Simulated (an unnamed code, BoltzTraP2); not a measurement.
# AlN: deformation potentials from strained cells

Wanted: volume and shear deformation potentials of AlN, with elastic constants from the same runs. The cell was relaxed beforehand at this level; its volume lies 2.3 % under that of the starting entry.

Main program and level: unnamed code; DFT LDA, scalar-relativistic, plane waves, PAW.

The database entry behind the starting cell differs from later determinations by our own check (inner coordinate u about 0.002 short), so it need not match the best structure at ambient conditions.

### Step 1. The structure

It takes space group P6_3mc (No. 186, hexagonal). Conventional cell: a = 3.089 Å, b = 3.089 Å, c = 4.943 Å, α = 90.00°, β = 90.00°, γ = 120.00°. Al has 4 N at 1.88 to 1.89 Å nearest. N has 4 Al at 1.88 to 1.89 Å nearest. Farther neighbours and most contacts between anions are not listed.

### Step 2. Tighter thresholds

The runs that follow take small differences, which need a base closer to rest than an ordinary relaxation gives.

input.yaml

```yaml
crystal:
  lattice:
    - [3.08875658, 0.0, 0.0]
    - [-1.54437829, 2.6749416644, 0.0]
    - [0.0, 0.0, 4.9433142928]
  atoms:
    - { symbol: Al, position: [0.3333333333, 0.6666666667, -0.0009915985] }
    - { symbol: Al, position: [0.6666666667, 0.3333333333, 0.4990084015] }
    - { symbol: "N", position: [0.3333333333, 0.6666666667, 0.3809915985] }
    - { symbol: "N", position: [0.6666666667, 0.3333333333, 0.8809915985] }
kpoints:
  mp_grid: { grid: [9, 9, 6] }
hamiltonian:
  xc: lda
scf:
  occupations: { method: fixed }
output:
  forces: true
  stress: true
  eigenvalues: true
relax:
  adjacent_minimum: "off"
  f_tol: 0.001
  max_steps: 60
  cell: { stress_tol: 0.01 }
```

Launch:

```console
> dft run input.yaml --threads 2 --pin off --max-ram 5120MiB --backend cpu --events-out ev --progress --plain --runs-dir out
```

Numbers of over 12 decimals in the logs are rounded to 6 here.

What it wrote:

```text
Engine: dft, aarch64-unknown-linux-gnu
Pseudopotentials: kind: paw
Pseudopotential: Al, paw, valence charge 3, recommended cutoff 420 eV (normal), Al.paw
Pseudopotential: N, paw, valence charge 5, recommended cutoff 420 eV (normal), N.paw
Functional definition: SPW92
  exchange = slater_x
  correlation = pw_c
Crystal: 4 atoms, lattice volume = 40.843 Å³
Basis set: ecut = 420 eV, 785 PW (Γ)
[...]
cell:  # Å, volume = 40.8429 Å³
    - [3.088757, 0.0, 0.0]
    - [-1.544378, 2.674942, 0.0]
    - [0.0, 0.0, 4.9433142928]
  atoms:
    - { symbol: Al, position: [0.333333, 0.666667, -0.000991599] }
    - { symbol: Al, position: [0.666667, 0.333333, 0.499008] }
    - { symbol: N, position: [0.333333, 0.666667, 0.380992] }
    - { symbol: N, position: [0.666667, 0.333333, 0.880992] }
[key lines of the parts left out:]
SCF converged after 4 iterations
Free energy (F): -1779.714169 eV
Fermi energy:    7.101841 eV
P = ⅓ Tr σ = -0.0053 GPa (-0.053 kbar)
```

Elapsed: 2.6 s, on 2 threads of Arm Neoverse V2, shared host; peak memory 0.3 GiB; 5 s of CPU time.

Little changed from the start: no atom moved by 0.005 Å and no cell edge by 0.1 %.

Numbers from this step:

| Item | Value |
| --- | --- |
| free energy | -1779.7142 eV |
| pressure | -0.005271 GPa |
| energy per atom | -444.9285 eV |
| volume per atom | 10.21 Å³ |
| VBM k | 0, 0, 0 |
| CBM k | 0, 0, 0 |
| gap on the ground-state mesh | 4.416 eV |
| direct gap on the ground-state mesh | 4.416 eV |

### Step 3. Curvature at the band edges

Central differences along 13 directions give the curvature at each extremum. Two step lengths are used, which the caption names.

input.yaml, the sections that differ from step 2:

```yaml
scf:
  occupations: { method: gaussian, width: 0.01 }
  n_extra_bands: 10
output:
  eigenvalues: true
  eigenstates:
    kpoints:
      - [0.0, 0.0, 0.0]
      - [0.003932727, -0.001966364, 0.0]
      - [0.0, 0.003405842, 0.0]
      - [0.0, 0.0, 0.006294023]
      - [0.002780858, 0.001017865, 0.0]
      - [0.002780858, -0.003798723, 0.0]
      - [0.002780858, -0.001390429, 0.004450547]
      - [0.002780858, -0.001390429, -0.004450547]
      [... 204 more points cut here ...]
checkpoint:
  read: start.run
  write: ck
  compress: false
  write_wavefunctions: false
  write_every: 100000
# crystal, kpoints, hamiltonian: as in step 2
# relax: removed
```

What it wrote:

```text
[...]
Crystal: 4 atoms, lattice volume = 40.843 Å³
Basis set: ecut = 420 eV, 785 PW (Γ)
Bands: 18, of which v1, the nominal top of the filled ones, is band 8 counted from 1 (7 counted from 0)
Symmetry: 12 space group operations
[...]
k-points: 48 of 486 (time reversal used)
[...]
--- Band table (eV; the first three rows and the last of 48) ---
  k-point 0: bands = [... 4 lower, 6.2152, 6.8738, 6.8738, 7.1018, 11.5183, 13.8382, 17.7582, 18.2127, ... 6 higher]
  k-point 1: bands = [... 4 lower, 6.2569, 6.5043, 6.8270, 6.8270, 11.9953, 13.9125, 17.5789, 18.1808, ... 6 higher]
  k-point 2: bands = [... 4 lower, 6.3718, 6.3718, 6.7013, 6.7013, 12.9247, 13.9978, 17.2848, 18.2327, ... 6 higher]
  k-point 47: bands = [... 4 lower, 3.1179, 3.1179, 6.2950, 6.2950, 14.4627, 14.4627, 14.9356, 14.9356, ... 6 higher]
[key lines of the parts left out:]
SCF converged after 6 iterations
Free energy (F): -1779.714169 eV
Fermi energy:    9.310080 eV
```

The job ended after 6.2 s (2 threads; peak memory 0.3 GiB).

Numbers from this step:

- gap: 4.417 eV
- least direct gap at the extrema: 4.417 eV

Principal masses from central differences at 0.008 and 0.03 1/Å; none where several bands meet, where no mass tensor could be fitted or where the gap at the point is too small for a parabola. Band extrema:

```csv
band,point,k1,k2,k3,valleys in the zone,degeneracy,E - E_VBM (eV),direct gap there (eV),m1 (m_e),m2 (m_e),m3 (m_e),DOS mass of one valley (m_e),conductivity mass (m_e),non-parabolicity (1/eV)
conduction,Γ,0,0,0,1,1,4.417,4.417,0.309,0.32,0.32,0.316,0.316,-
conduction,"(0,-0.5,0.33)",0,-0.5,0.3336,6,1,4.916,6.021,0.405,0.451,0.816,0.53,0.507,-
conduction,K,0.3333,0.3333,0,2,1,4.924,7.366,0.388,0.63,0.63,0.536,0.522,-
valence,Γ,0,0,0,1,1,0,4.417,0.255,4.59,4.59,1.75,0.687,-
```

The refined gap is 4.417 eV, within a few meV of the value on the ground-state mesh.

### Step 4. Strained cell: uniform, +0.5 %

Uniform scaling of the cell gives the volume potentials and the stiffness against it.

The cell differs from the one that the last finished run ended in (a 3.089 → 3.104 Å, b 3.089 → 3.104 Å, c 4.943 → 4.968 Å).

input.yaml

```yaml
crystal:
  lattice:
    - [3.1042003629, 0.0, 0.0]
    - [-1.5521001815, 2.6883163727, 0.0]
    - [0.0, 0.0, 4.9680308643]
  atoms:
    - { symbol: Al, position: [0.3333333333, 0.6666666667, -0.0009915985] }
    - { symbol: Al, position: [0.6666666667, 0.3333333333, 0.4990084015] }
    - { symbol: "N", position: [0.3333333333, 0.6666666667, 0.3809915985] }
    - { symbol: "N", position: [0.6666666667, 0.3333333333, 0.8809915985] }
kpoints:
  mp_grid: { grid: [9, 9, 4] }
hamiltonian:
  xc: lda
scf:
  occupations: { method: gaussian, width: 0.01 }
  n_extra_bands: 7
output:
  forces: true
  stress: true
  eigenvalues: true
  eigenstates:
    kpoints:
      - [0.0, 0.0, 0.0]
      - [0.5, 0.5, -0.333581092]
      - [0.0, 0.5, -0.333581092]
      - [0.5, 0.0, -0.333581092]
      - [0.333333333, 0.333333333, 0.0]
      - [0.0, 0.0, 0.0]
  write_potential: true
  volumetric_format: npy
relax:
  adjacent_minimum: "off"
  f_tol: 0.002
  max_steps: 30
```

What it wrote:

```text
[...]
--- Relaxed structure (3 steps of the walk, 3 accepted, 0 SCFs on fresh bases) ---
  F+E_penalty+E_count = -1779.70820478 eV   max|allowed force component| = 8.883e-6 eV/Å
  atoms:
    - { symbol: Al, position: [0.333333, 0.666667, -0.000940149] }
    - { symbol: Al, position: [0.666667, 0.333333, 0.499060] }
    - { symbol: N, position: [0.333333, 0.666667, 0.380940] }
    - { symbol: N, position: [0.666667, 0.333333, 0.880940] }
[key lines of the parts left out:]
SCF converged after 7 iterations
Free energy (F): -1779.708205 eV
Fermi energy:    9.081803 eV
P = ⅓ Tr σ = -3.0689 GPa (-30.689 kbar)
```

The job ended after 3.5 s (2 threads; peak memory 0.3 GiB; 6.6 s of CPU time).

No atom moved by 0.005 Å in the relaxation.

A gap read on the k-mesh alone can miss the band edges.

From the run's Fermi level; bands 1 to 8 are filled. Levels at the listed points:

```csv
k1,k2,k3,band 6 (eV),band 7 (eV),band 8 (eV),band 9 (eV),band 10 (eV),band 11 (eV)
0,0,0,-2.365,-2.365,-2.142,2.142,4.464,8.393
0.5,0.5,-0.3336,-3.961,-3.264,-3.236,2.731,3.588,6.793
0,0.5,-0.3336,-3.961,-3.264,-3.236,2.731,3.588,6.793
0.5,0,-0.3336,-3.961,-3.264,-3.236,2.731,3.588,6.793
0.3333,0.3333,0,-4.637,-4.56,-4.56,2.777,6.101,7.431
0,0,0,-2.365,-2.365,-2.142,2.142,4.464,8.393
```

The pressure is -3.07 GPa.

### Step 5. Strained cell: uniform, -0.5 %

The same strain reversed: the difference of the two runs gives the linear term.

The cell differs from the one that the last finished run ended in (a 3.104 → 3.073 Å, b 3.104 → 3.073 Å, c 4.968 → 4.919 Å).

Edit input.yaml of step 4 so:

```diff
@@ -2,5 +2,5 @@
   lattice:
-    - [3.1042003629, 0.0, 0.0]
-    - [-1.5521001815, 2.6883163727, 0.0]
-    - [0.0, 0.0, 4.9680308643]
+    - [3.0733127971, 0.0, 0.0]
+    - [-1.5366563986, 2.6615669561, 0.0]
+    - [0.0, 0.0, 4.9185977213]
   atoms:
```

What it wrote:

```text
[...]
Crystal: 4 atoms, lattice volume = 40.233 Å³
Basis set: ecut = 420 eV, 785 PW (Γ)
Bands: 15, of which v1, the nominal top of the filled ones, is band 8 counted from 1 (7 counted from 0)
Symmetry: 12 space group operations
[...]
k-points: 36 of 324 (time reversal used)
[...]
--- Relaxed structure (3 steps of the walk, 3 accepted, 0 SCFs on fresh bases) ---
  F+E_penalty+E_count = -1779.70801275 eV   max|allowed force component| = 7.681e-6 eV/Å
  atoms:
    - { symbol: Al, position: [0.333333, 0.666667, -0.00103963] }
    - { symbol: Al, position: [0.666667, 0.333333, 0.498960] }
    - { symbol: N, position: [0.333333, 0.666667, 0.381040] }
    - { symbol: N, position: [0.666667, 0.333333, 0.881040] }
[key lines of the parts left out:]
SCF converged after 7 iterations
Free energy (F): -1779.708013 eV
Fermi energy:    9.542088 eV
P = ⅓ Tr σ = 3.2545 GPa (32.545 kbar)
```

Run time: 3.4 s. Hardware: 2 threads; peak memory 0.3 GiB.

No atom moved by 0.005 Å in the relaxation.

From the run's Fermi level; bands 1 to 8 are filled. Levels at the listed points:

```csv
k1,k2,k3,band 6 (eV),band 7 (eV),band 8 (eV),band 9 (eV),band 10 (eV),band 11 (eV)
0,0,0,-2.509,-2.509,-2.275,2.275,4.593,8.504
0.5,0.5,-0.3336,-4.131,-3.418,-3.393,2.683,3.561,6.848
0,0.5,-0.3336,-4.131,-3.418,-3.393,2.683,3.561,6.848
0.5,0,-0.3336,-4.131,-3.418,-3.393,2.683,3.561,6.848
0.3333,0.3333,0,-4.842,-4.741,-4.741,2.654,6.098,7.481
0,0,0,-2.509,-2.509,-2.275,2.275,4.593,8.504
```

The pressure is 3.25 GPa.

### Step 6. Strained cell: along x, +0.5 %

A stretch along x gives the potentials and stresses for that axis.

The cell differs from the one that the last finished run ended in (a 3.073 → 3.104 Å, b 3.073 → 3.093 Å, c 4.919 → 4.943 Å).

Edit input.yaml of step 5 so:

```diff
@@ -2,5 +2,5 @@
   lattice:
-    - [3.0733127971, 0.0, 0.0]
-    - [-1.5366563986, 2.6615669561, 0.0]
-    - [0.0, 0.0, 4.9185977213]
+    - [3.1042003629, 0.0, 0.0]
+    - [-1.5521001815, 2.6749416644, 0.0]
+    - [0.0, 0.0, 4.9433142928]
   atoms:
```

What it wrote:

```text
[...]
Crystal: 4 atoms, lattice volume = 41.047 Å³
Basis set: ecut = 420 eV, 785 PW (Γ)
Bands: 15, of which v1, the nominal top of the filled ones, is band 8 counted from 1 (7 counted from 0)
Symmetry: 4 space group operations
[...]
k-points: 75 of 324 (time reversal used)
[...]
--- Relaxed structure (3 steps of the walk, 3 accepted, 0 SCFs on fresh bases) ---
  F+E_penalty+E_count = -1779.71282062 eV   max|allowed force component| = 2.368e-4 eV/Å
  atoms:
    - { symbol: Al, position: [0.333181, 0.666362, -0.00121018] }
    - { symbol: Al, position: [0.666819, 0.333638, 0.498790] }
    - { symbol: N, position: [0.332851, 0.665703, 0.381210] }
    - { symbol: N, position: [0.667149, 0.334297, 0.881210] }
[key lines of the parts left out:]
SCF converged after 6 iterations
Free energy (F): -1779.712821 eV
Fermi energy:    9.242742 eV
P = ⅓ Tr σ = -1.0814 GPa (-10.814 kbar)
```

Wall time 6.3 s (2 threads); peak memory 0.34 GiB; 12 s of CPU time.

Hardly anything moved in the relaxation; the energy changed by under 0.2 meV an atom.

From the run's Fermi level; bands 1 to 8 are filled. Levels at the listed points:

```csv
k1,k2,k3,band 6 (eV),band 7 (eV),band 8 (eV),band 9 (eV),band 10 (eV),band 11 (eV)
0,0,0,-2.443,-2.411,-2.179,2.179,4.474,8.438
0.5,0.5,-0.3336,-4.018,-3.312,-3.288,2.723,3.583,6.81
0,0.5,-0.3336,-4.074,-3.362,-3.282,2.708,3.546,6.807
0.5,0,-0.3336,-4.018,-3.312,-3.288,2.723,3.583,6.81
0.3333,0.3333,0,-4.705,-4.631,-4.622,2.743,6.084,7.432
0,0,0,-2.443,-2.411,-2.179,2.179,4.474,8.438
```

### Step 7. Strained cell: along x, -0.5 %

The same strain reversed: the difference of the two runs gives the linear term.

The cell differs from the one that the last finished run ended in (a 3.104 → 3.073 Å, b 3.093 → 3.085 Å, γ 120.1 → 119.9°).

Edit input.yaml of step 6 so:

```diff
@@ -2,4 +2,4 @@
   lattice:
-    - [3.1042003629, 0.0, 0.0]
-    - [-1.5521001815, 2.6749416644, 0.0]
+    - [3.0733127971, 0.0, 0.0]
+    - [-1.5366563986, 2.6749416644, 0.0]
     - [0.0, 0.0, 4.9433142928]
```

What it wrote:

```text
[...]
Crystal: 4 atoms, lattice volume = 40.639 Å³
Basis set: ecut = 420 eV, 785 PW (Γ)
Bands: 15, of which v1, the nominal top of the filled ones, is band 8 counted from 1 (7 counted from 0)
Symmetry: 4 space group operations
[...]
k-points: 75 of 324 (time reversal used)
[...]
--- Relaxed structure (3 steps of the walk, 3 accepted, 0 SCFs on fresh bases) ---
  F+E_penalty+E_count = -1779.71288476 eV   max|allowed force component| = 1.712e-3 eV/Å
  atoms:
    - { symbol: Al, position: [0.333525, 0.667049, -0.000767449] }
    - { symbol: Al, position: [0.666475, 0.332951, 0.499233] }
    - { symbol: N, position: [0.333797, 0.667595, 0.380767] }
    - { symbol: N, position: [0.666203, 0.332405, 0.880767] }
[key lines of the parts left out:]
SCF converged after 6 iterations
Free energy (F): -1779.712885 eV
Fermi energy:    9.377449 eV
P = ⅓ Tr σ = 1.0899 GPa (10.899 kbar)
```

The job ended after 6.4 s (2 threads; peak memory 0.33 GiB; 12 s of CPU time).

No atom moved by 0.005 Å in the relaxation.

From the run's Fermi level; bands 1 to 8 are filled. Levels at the listed points:

```csv
k1,k2,k3,band 6 (eV),band 7 (eV),band 8 (eV),band 9 (eV),band 10 (eV),band 11 (eV)
0,0,0,-2.462,-2.427,-2.237,2.237,4.581,8.457
0.5,0.5,-0.3336,-4.074,-3.37,-3.34,2.693,3.566,6.832
0,0.5,-0.3336,-4.016,-3.345,-3.318,2.706,3.603,6.836
0.5,0,-0.3336,-4.074,-3.37,-3.34,2.693,3.566,6.832
0.3333,0.3333,0,-4.772,-4.678,-4.668,2.689,6.115,7.47
0,0,0,-2.462,-2.427,-2.237,2.237,4.581,8.457
```

### Step 8. Strained cell: along z, +0.5 %

A stretch along z gives the potentials and stresses for that axis.

The cell differs from the one that the last finished run ended in (a 3.073 → 3.089 Å, c 4.943 → 4.968 Å; other edges change by under 0.2 %).

Edit input.yaml of step 7 so:

```diff
@@ -2,5 +2,5 @@
   lattice:
-    - [3.0733127971, 0.0, 0.0]
-    - [-1.5366563986, 2.6749416644, 0.0]
-    - [0.0, 0.0, 4.9433142928]
+    - [3.08875658, 0.0, 0.0]
+    - [-1.54437829, 2.6749416644, 0.0]
+    - [0.0, 0.0, 4.9680308643]
   atoms:
```

What it wrote:

```text
[...]
Crystal: 4 atoms, lattice volume = 41.047 Å³
Basis set: ecut = 420 eV, 785 PW (Γ)
Bands: 15, of which v1, the nominal top of the filled ones, is band 8 counted from 1 (7 counted from 0)
Symmetry: 12 space group operations
[...]
k-points: 36 of 324 (time reversal used)
[...]
--- Relaxed structure (4 steps of the walk, 4 accepted, 0 SCFs on fresh bases) ---
  F+E_penalty+E_count = -1779.71284183 eV   max|allowed force component| = 5.833e-4 eV/Å
  atoms:
    - { symbol: Al, position: [0.333333, 0.666667, -0.000503362] }
    - { symbol: Al, position: [0.666667, 0.333333, 0.499497] }
    - { symbol: N, position: [0.333333, 0.666667, 0.380503] }
    - { symbol: N, position: [0.666667, 0.333333, 0.880503] }
[key lines of the parts left out:]
SCF converged after 6 iterations
Free energy (F): -1779.712842 eV
Fermi energy:    9.214836 eV
P = ⅓ Tr σ = -0.9876 GPa (-9.876 kbar)
```

Elapsed: 4.2 s, on 2 threads; peak memory 0.3 GiB.

From the run's Fermi level; bands 1 to 8 are filled. Levels at the listed points:

```csv
k1,k2,k3,band 6 (eV),band 7 (eV),band 8 (eV),band 9 (eV),band 10 (eV),band 11 (eV)
0,0,0,-2.381,-2.381,-2.199,2.199,4.571,8.413
0.5,0.5,-0.3336,-3.978,-3.291,-3.287,2.711,3.596,6.819
0,0.5,-0.3336,-3.978,-3.291,-3.287,2.711,3.596,6.819
0.5,0,-0.3336,-3.978,-3.291,-3.287,2.711,3.596,6.819
0.3333,0.3333,0,-4.702,-4.606,-4.606,2.725,6.131,7.469
0,0,0,-2.381,-2.381,-2.199,2.199,4.571,8.413
```

(Continued in part 2 of 2.)

[Launcher and loader lines and one remark on files are left out of these logs.]

[Logs are printed without paths, hosts, clocks, repeated set-up lines and the standing remarks that a program may print on its own settings, such as how far it seeks lower states.]

[Hosts, paths, dates, database ids (printed as entryN), source tags and the programs' standing remarks are cut or masked in the printed files.]
